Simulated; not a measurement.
# Cost against accuracy in the optics of RbS3F (model structure), part 2 of 2

How far do the settings move the optical read-outs of RbS3F (model structure)? The cell was made here by substitution or stacking, whether or not such a phase is known. It was built so: All Cl replaced by F and O replaced by S in the R3m structure of RbClO3.

DFT, PBE, plane-wave PAW, default files, scalar-relativistic, independent-particle optical response without local fields.

So far, electronic dielectric constant ε∞, mean over x, y and z (by symmetry where fewer were run): step 3 (spectrum) 4.57.

### 6. Functional LDA

Another local or semilocal functional on the same cell shows how much of the result is the choice of functional.

This step: DFT, LDA, plane-wave PAW, default files, scalar-relativistic, independent-particle optical response without local fields.

input.yaml

```yaml
crystal:
  lattice:
    - [3.4151052075, 1.9717119126, 3.2168762148]
    - [-3.4151052075, 1.9717119126, 3.2168762148]
    - [0.0, -3.94342382, 3.216876218]
  atoms:
    - { symbol: Rb, position: [0.1044577181, 0.1044577181, 0.1044577181] }
    - { symbol: S, position: [-0.0636207984, 0.6253555855, 0.6253555855] }
    - { symbol: S, position: [0.6253555855, 0.6253555855, -0.0636207984] }
    - { symbol: S, position: [0.6253555855, -0.0636207984, 0.6253555855] }
    - { symbol: F, position: [0.3695519093, 0.3695519093, 0.3695519093] }
kpoints:
  mp_grid: { grid: [5, 5, 5] }
scf:
  occupations: { method: fixed }
hamiltonian:
  xc: lda
  pseudopotentials: { kind: paw }
output:
  optics:
    e_range: [0, 40]
    de: 0.05
    sigma: 0.2
    nscf_kmesh: { grid: [5, 5, 5] }
    bands: auto
```

Started as:

```
$ dft run input.yaml --threads 2 --pin off --max-ram 5120MiB --backend cpu --events-out ev --progress --plain --runs-dir out
```

Numbers of over 12 decimals in the logs are rounded to 6 here.

Log:

```text
[...]
Crystal: 5 atoms, lattice volume = 129.967 Å³
Basis set: ecut = 420 eV, 2603 PW (Γ)
Bands: 22, of which v1, the nominal top of the filled ones, is band 17 counted from 1 (16 counted from 0)
[...]
k-points: 19 of 125 (time reversal used)
[...]
SCF 1 converged in 10 iterations: F = -6573.098755 eV  dr2 = 3.48e-12
[...]
SCF converged after 10 iterations
Free energy (F): -6573.098755 eV
[...]
Fermi energy:    2.868895 eV
[...]
(head of the table of spectra)
# eps_inf(xx yy zz) = 5.447992 5.447992 3.531523
# eps_inf_bands = all
# eps_inf_summed_bands(xx yy zz) = 5.431637 5.431637 3.513404
# eps_inf_completed(xx yy zz) = 5.447992 5.447992 3.531523
# k_sum = mesh_cells
# eps2_relative_error = 0.0010
# eps_inf_relative_error = 0.0037
# f_sum_n_eff(xx yy zz) = 26.164512 26.164512 25.744828 of n_electrons = 34.000000
# f_sum_n_eff_momentum_only(xx yy zz) = 32.275168 32.275168 31.672821
# n_bands = 88
# n_bands_set_by = photon_energy
# valid_up_to_ev = 32.673178
# evaluated_top_ev = 61.400000
# all_electron_strengths = true
# band_completion = completed
# lanczos_steps = 7
# wanted_up_to_ev = 24.768042
# change_inside_cells = 0.0003 (estimated)
```

It took 49 s on 2 threads of Arm Neoverse V2, shared host; peak memory 0.77 GiB; 96 s of CPU time.

This step gave:

| Property | Result |
| --- | --- |
| electronic dielectric constant ε∞, mean over x, y and z (by symmetry where fewer were run) | 4.809 |
| absorption onset, first axis (α over 10⁴ cm⁻¹, or the direct gap if that lies higher) | 1.391 eV |
| main peak of Im epsilon, first axis | 5.530 eV |
| centre of weight of the strongest loss peak in the window | 20.73 eV |
| photocurrent from vertical transitions in a film 500 nm thick on a perfect mirror (two passes), AM1.5G, no front reflection, all carriers collected | 29.05 mA/cm² |
| least direct gap on the mesh | 1.342 eV |
| spectra valid up to | 32.67 eV |
| program's estimate of the k-sum error in Im epsilon | 0.1 % |
| electrons in the f-sum | 26.16 |

The runs together, line E ∥ x or y. The Im ε, E ∥ x or y by photon energy; read off at these points:

```
photon energy (eV)  base run  functional LDA
              0.50         0               0
              1.00    8.2e-4         0.00633
              1.50     0.288           0.424
              2.00     0.483           0.550
              2.50     0.410           0.498
              3.00      3.10            3.50
              3.50      1.01            1.42
              4.00      7.31            7.43
              4.10      7.56            7.61
              4.50      6.26            6.24
              5.00       1.2            1.95
              5.50      9.72            10.0
              5.60      10.2            9.62
              6.00      1.95            2.20
              6.50      3.81            5.91
              7.00      6.39            5.96
              7.50      5.31            6.42
              7.80      7.86            5.82
              8.00      5.98            5.20
              8.50      4.22            2.97
              9.00      1.48            1.77
              9.50      2.24            2.97
              9.90      3.14            2.56
             10.00      3.02            2.49
             10.50      2.89            3.14
             11.00      2.13            1.36
             11.50      1.28            1.16
             12.00     0.786           0.932
             12.50      1.25            1.18
             13.00     0.814           0.656
             13.50     0.444           0.414
             14.00     0.395           0.407
             14.50     0.341           0.348
             15.00     0.333           0.420
             15.50     0.549           0.874
             16.00     0.891            1.16
             16.50      1.61            1.52
             17.00     0.912           0.898
             17.50      1.10            1.25
             18.00      1.45            1.48
             18.50      1.28           0.970
             19.00     0.987           0.787
             19.50     0.778           0.758
             20.00     0.734           0.658
             20.50     0.548           0.406
             21.00     0.299           0.277
             21.50     0.309           0.277
             22.00     0.275           0.352
             22.50     0.431           0.402
             23.00     0.325           0.301
             23.50     0.300           0.318
             24.00     0.277           0.237
             24.50     0.187           0.176
             25.00     0.181           0.198
             25.50     0.233           0.229
             26.00     0.208           0.225
             26.50     0.215               -
```

ε∞ goes from 4.57 to 4.81, the least direct gap goes from 1.43 to 1.34 eV, the onset goes from 1.54 to 1.39 eV and the main peak goes from 5.57 to 5.53 eV, at about the same cost.

### 7. Another setting tried

In this try the input is made faulty on purpose, to show what that does.

This step: DFT, PBE, plane-wave PAW, default files, scalar-relativistic, independent-particle optical response without local fields.

input.yaml: that of step 6 with these lines changed.

```diff
@@ -15,4 +15,5 @@
   occupations: { method: fixed }
+  max_iter: 60
 hamiltonian:
-  xc: lda
+  xc: pbe
   pseudopotentials: { kind: paw }
@@ -25 +26,3 @@
     bands: auto
+basis:
+  ecutwfc: 60
```

Log:

```text
Warning: basis.ecutwfc = 60 eV is below the records' recommended 420 eV, and the density's cutoff is lower with it unless basis.ecutrho_ratio is high enough to keep the records' density cutoff: compare with a run at a higher cutoff
Warning: basis.ecutrho_ratio 4 (ecutrho = 240 eV, dense FFT grid 15×15×15): the grid does not resolve the core-correction charge of S (measure 3.66 e/Å^2.5), F (0.56), Rb (0.41); warned from 0.08. The energy and each atom's force then go with where the atoms sit on the grid: [figures from the program's tests cut] If this deck is also warned that a cutoff or its ratio is below what is recommended, mend that before any [...]
[...]
Crystal: 5 atoms, lattice volume = 129.967 Å³
Basis set: ecut = 60 eV, 143 PW (Γ)
Bands: 22, of which v1, the nominal top of the filled ones, is band 17 counted from 1 (16 counted from 0)
Symmetry: 6 space group operations
[...]
k-points: 19 of 125 (time reversal used)
[...]
SCF iter   1: F=—  HF=-6683.194079 eV  |F-HF|=—  |Δ(HF+E_count)|=         —  Δρ=4.34e-1  dr2=2.80e2  ethr=1.77e-3  ⟨swp⟩=4.6  Hψ=1757  notcnv=0  defer=45
[...]
SCF iter  11: F=-6550.425604 eV  HF=-6550.425604 eV  |F-HF|=0.00e0  |Δ(HF+E_count)|=  2.27e-11  Δρ=3.04e-8  dr2=1.53e-12  ethr=1.00e-12  ⟨swp⟩=8.9  Hψ=1573  notcnv=0
SCF 1 converged in 11 iterations: F = -6550.425604 eV  dr2 = 1.53e-12
[...]
NSCF: frozen V_eff on 19 k-points
[...]
output.optics: what the bands over the 88 summed would add to eps1, eps2 and the energy-loss function is held between a lower and an upper bound (1 Lanczos step). eps1, eps2 and their loss function (loss_summed_bands) are given on every row as the summed bands alone make them. Along an axis, on a row where the two bounds hold the loss function to about 1 % of the greater of itself and 0.5 % of |1/eps|, its cell (loss_completed) is given, with the completed eps1 and eps2 that it is formed of (a cell that is left empty reads nan in the table and null in the record). The two bounds hold it so along every axis on 670 of the 682 rows up to 34.050 eV; [rest of the remark cut]
SCF converged after 11 iterations
Free energy (F): -6550.425604 eV
[...]
Internal energy: -6550.425604 eV  (E = F + TS)
E sigma→0 (E₀):  -6550.425604 eV
Fermi energy:    5.185640 eV
[...]
--- Band table (eV; the first three rows and the last of 19) ---
  k-point 0: bands = [... 13 lower, 1.7200, 1.7200, 4.3180, 4.3180, 6.7928, 7.9895, 7.9895, 8.5307, ... 1 higher]
  k-point 1: bands = [... 13 lower, 1.5893, 1.7173, 4.2585, 4.5896, 6.7180, 7.2816, 8.5199, 9.8731, ... 1 higher]
  k-point 2: bands = [... 13 lower, 1.5630, 1.8247, 4.0794, 5.0742, 6.6093, 6.7790, 9.0843, 10.8463, ... 1 higher]
  k-point 18: bands = [... 13 lower, 1.7015, 2.0713, 4.9162, 5.0107, 6.8491, 7.6874, 8.3012, 10.2913, ... 1 higher]
```

It took 8 s on 2 threads; peak memory 0.46 GiB.

In the SCF lines HF is the Harris–Foulkes energy and dr2 the Hartree energy of the density residual, in eV; the loop may stop once dr2 is under the threshold and the program's other checks hold. Hψ counts applications of the Hamiltonian.

The run finished. A setting was moved off its sound value on purpose, so it serves as a test and not as the result.

The fault put into the input: a cutoff far too low (basis = {"ecutwfc": 60}).

The base run's input doesn't have this fault.

ε∞ goes from 4.57 to 4.35, the least direct gap goes from 1.43 to 1.29 eV, the onset goes from 1.54 to 1.48 eV and the main peak, at 5.57 eV before, now lies at 6.35 eV, in 16 % of the base run's time.

The Im ε, E ∥ x or y has structure finer than the step of the table below, so its rows give means over 0.5 eV, whole bins alone (the curve runs from 0 to 26.5 eV). Peaks (eV: height): sound run 3.00: 3.10, 4.10: 7.56, 5.60: 10.2, 7.80: 7.86, 9.90: 3.14, 16.60: 1.74; this run 6.30: 10.00.

The runs together, line E ∥ x or y. The Im ε, E ∥ x or y by photon energy; means over each step:

```csv
photon energy (eV),sound run,this run
0.5,0,0
1.0,0.0105,0.0214
1.5,0.254,0.315
2.0,0.410,0.751
2.5,0.707,0.882
3.0,2.69,0.549
3.5,1.75,0.200
4.0,6.47,0.227
4.5,5.73,2.39
5.0,2.05,6.60
5.5,7.90,7.92
6.0,2.84,8.18
6.5,3.72,9.34
7.0,6.23,7.06
7.5,6.03,4.34
8.0,6.45,3.64
8.5,3.99,3.95
9.0,1.51,2.66
9.5,2.28,2.48
10.0,2.95,2.94
10.5,2.90,2.21
11.0,2.18,1.60
11.5,1.24,1.26
12.0,0.840,0.958
12.5,1.13,1.06
13.0,0.812,1.23
13.5,0.461,0.930
14.0,0.399,0.692
14.5,0.346,0.596
15.0,0.338,0.788
15.5,0.568,0.446
16.0,0.900,0.366
16.5,1.49,0.529
17.0,1.04,0.653
17.5,1.08,0.767
18.0,1.44,0.848
18.5,1.29,0.681
19.0,0.960,0.738
19.5,0.788,0.724
20.0,0.729,0.570
20.5,0.548,0.446
21.0,0.321,0.367
21.5,0.298,0.340
22.0,0.293,0.316
22.5,0.408,0.240
23.0,0.330,0.181
23.5,0.298,0.154
24.0,0.275,0.151
24.5,0.193,0.139
25.0,0.181,0.139
25.5,0.223,0.128
26.0,0.215,0.115
```

### 8. Line width, 0.3 eV

The broadening is typed; it stands in for lifetimes and for the finite mesh, and it sets peak heights.

input.yaml: that of step 7 with these lines changed.

```diff
@@ -15,3 +15,2 @@
   occupations: { method: fixed }
-  max_iter: 60
 hamiltonian:
@@ -23,6 +22,4 @@
     de: 0.05
-    sigma: 0.2
+    sigma: 0.3
     nscf_kmesh: { grid: [5, 5, 5] }
     bands: auto
-basis:
-  ecutwfc: 60
```

Log:

```text
[...]
Crystal: 5 atoms, lattice volume = 129.967 Å³
Basis set: ecut = 420 eV, 2603 PW (Γ)
Bands: 22, of which v1, the nominal top of the filled ones, is band 17 counted from 1 (16 counted from 0)
[...]
k-points: 19 of 125 (time reversal used)
[...]
SCF 1 converged in 10 iterations: F = -6782.077283 eV  dr2 = 7.89e-12
[...]
SCF converged after 10 iterations
Free energy (F): -6782.077283 eV
[...]
Fermi energy:    3.086615 eV
[...]
(head of the table of spectra)
# eps_inf(xx yy zz) = 5.236607 5.236607 3.258746
# eps_inf_bands = all
# eps_inf_summed_bands(xx yy zz) = 5.220219 5.220219 3.240619
# eps_inf_completed(xx yy zz) = 5.236607 5.236607 3.258746
# k_sum = mesh_cells
# eps2_relative_error = 0.0007
# eps_inf_relative_error = 0.0037
# f_sum_n_eff(xx yy zz) = 26.206149 26.206149 25.786443 of n_electrons = 34.000000
# f_sum_n_eff_momentum_only(xx yy zz) = 32.102093 32.102093 31.503902
# n_bands = 88
# n_bands_set_by = photon_energy
# valid_up_to_ev = 32.706966
# evaluated_top_ev = 62.350000
# all_electron_strengths = true
# band_completion = completed
# lanczos_steps = 7
# wanted_up_to_ev = 24.768042
# change_inside_cells = 0.0004 (estimated)
```

Wall time 48 s (2 threads); peak memory 0.74 GiB; 95 s of CPU time.

Numbers from this step:

* electronic dielectric constant ε∞, mean over x, y and z (by symmetry where fewer were run): 4.577
* absorption onset, first axis (α over 10⁴ cm⁻¹, or the direct gap if that lies higher): 1.576 eV
* main peak of Im epsilon, first axis: 5.570 eV
* centre of weight of the strongest loss peak in the window: 21.01 eV
* photocurrent from vertical transitions in a film 500 nm thick on a perfect mirror (two passes), AM1.5G, no front reflection, all carriers collected: 24.85 mA/cm²
* least direct gap on the mesh: 1.431 eV
* spectra valid up to: 32.71 eV
* program's estimate of the k-sum error in Im epsilon: 0.07 %
* electrons in the f-sum: 26.21

The Im ε, E ∥ x or y has structure finer than the step of the table below, so its rows give means over 1 eV, whole bins alone (the curve runs from 0 to 26.5 eV). Peaks (eV: height): base run 3.0: 3.10, 4.1: 7.56, 5.6: 10.2, 7.8: 7.86, 9.9: 3.14, 16.6: 1.74; line width, 0.3 eV 3.0: 2.71, 4.2: 7.11, 5.6: 8.23, 7.8: 6.97, 9.9: 2.99, 16.6: 1.56.

The runs together, line E ∥ x or y. Table of Im ε, E ∥ x or y by photon energy; means over each step:

```csv
photon energy (eV),base run,"line width, 0.3 eV"
1,0.0467,0.0552
2,0.355,0.389
3,1.99,1.98
4,5.46,5.33
5,3.84,4.07
6,4.27,4.29
7,5.77,5.69
8,6.22,6.03
9,1.89,2.06
10,2.83,2.81
11,2.20,2.17
12,0.964,0.984
13,0.826,0.818
14,0.399,0.400
15,0.362,0.375
16,0.949,0.955
17,1.18,1.17
18,1.39,1.36
19,0.960,0.976
20,0.712,0.706
21,0.356,0.362
22,0.321,0.322
23,0.340,0.341
24,0.267,0.264
25,0.188,0.191
26,0.222,0.220
```

ε∞ hardly moves (4.573 to 4.577), the least direct gap stays at 1.43 eV, the onset goes from 1.54 to 1.58 eV and the main peak stays at 5.57 eV, at about the same cost.

### 9. The ladder

Missteps, static runs and runs along another axis are left out of this table.

Times are for 2 threads of Arm Neoverse V2, shared host. Results by setting:

| no. | run | absorption onset, first axis (α over 10⁴ cm⁻¹, or the direct gap if that lies higher) (eV) | electronic dielectric constant ε∞, mean over x, y and z (by symmetry where fewer were run) | least direct gap on the mesh (eV) | main peak of Im epsilon, first axis (eV) | time | memory (GiB) |
| --- | --- | --- | --- | --- | --- | --- | --- |
| 1 | spectrum | 1.541 | 4.573 | 1.431 | 5.572 | 49 s | 0.77 |
| 2 | spin-orbit coupling | 1.534 | 4.573 | 1.428 | 5.571 | 4.4 min | 1.8 |
| 3 | strain, x -3.0 %, y -3.0 % | 1.679 | 4.550 | 1.576 | 5.970 | 46 s | 0.77 |
| 4 | functional LDA | 1.391 | 4.809 | 1.342 | 5.530 | 49 s | 0.77 |
| 5 | line width, 0.3 eV | 1.576 | 4.577 | 1.431 | 5.570 | 48 s | 0.74 |

### 10. Summary of results

| Property | Result |
| --- | --- |
| electronic dielectric constant ε∞, mean over x, y and z (by symmetry where fewer were run) (independent particles) | 4.57 |
| absorption onset, first axis (α over 10⁴ cm⁻¹, or the direct gap if that lies higher) | 1.54 eV |
| main peak of Im epsilon, first axis | 5.57 eV |
| centre of weight of the strongest loss peak in the window, first axis | 21.0 eV |
| photocurrent from vertical transitions in a film 500 nm thick on a perfect mirror (two passes), AM1.5G, no front reflection, all carriers collected | 24.6 mA/cm² |

What this shows: ε∞, missteps apart, moves most in “functional LDA” (+5 %). It changes by under 1 % in “strain, x -3.0 %, y -3.0 %”, “line width, 0.3 eV” and “spin-orbit coupling”. The absorption coefficient passes 10⁴ cm⁻¹ at 1.54 eV, in the infrared, so it absorbs across the visible. Across the runs of step 9 the absorption onset, first axis (α over 10⁴ cm⁻¹, or the direct gap if that lies higher) runs from 1.39 eV (functional LDA) to 1.68 eV (strain, x -3.0 %, y -3.0 %), while the wall time spans a factor of 5.8. Excitons and phonon-assisted transitions are missing, and so are local fields; PBE gaps are as a rule too small, which pulls the onset down and ε∞ up. In the base run ε includes the program's bounded estimate of what the bands above those summed add.

[Logs are printed without paths, hosts, clocks, repeated set-up lines and the standing remarks that a program may print on its own settings, such as how far it seeks lower states.]

[Hosts, paths, dates, database ids (printed as entryN), source tags and the programs' standing remarks are cut or masked in the printed files.]
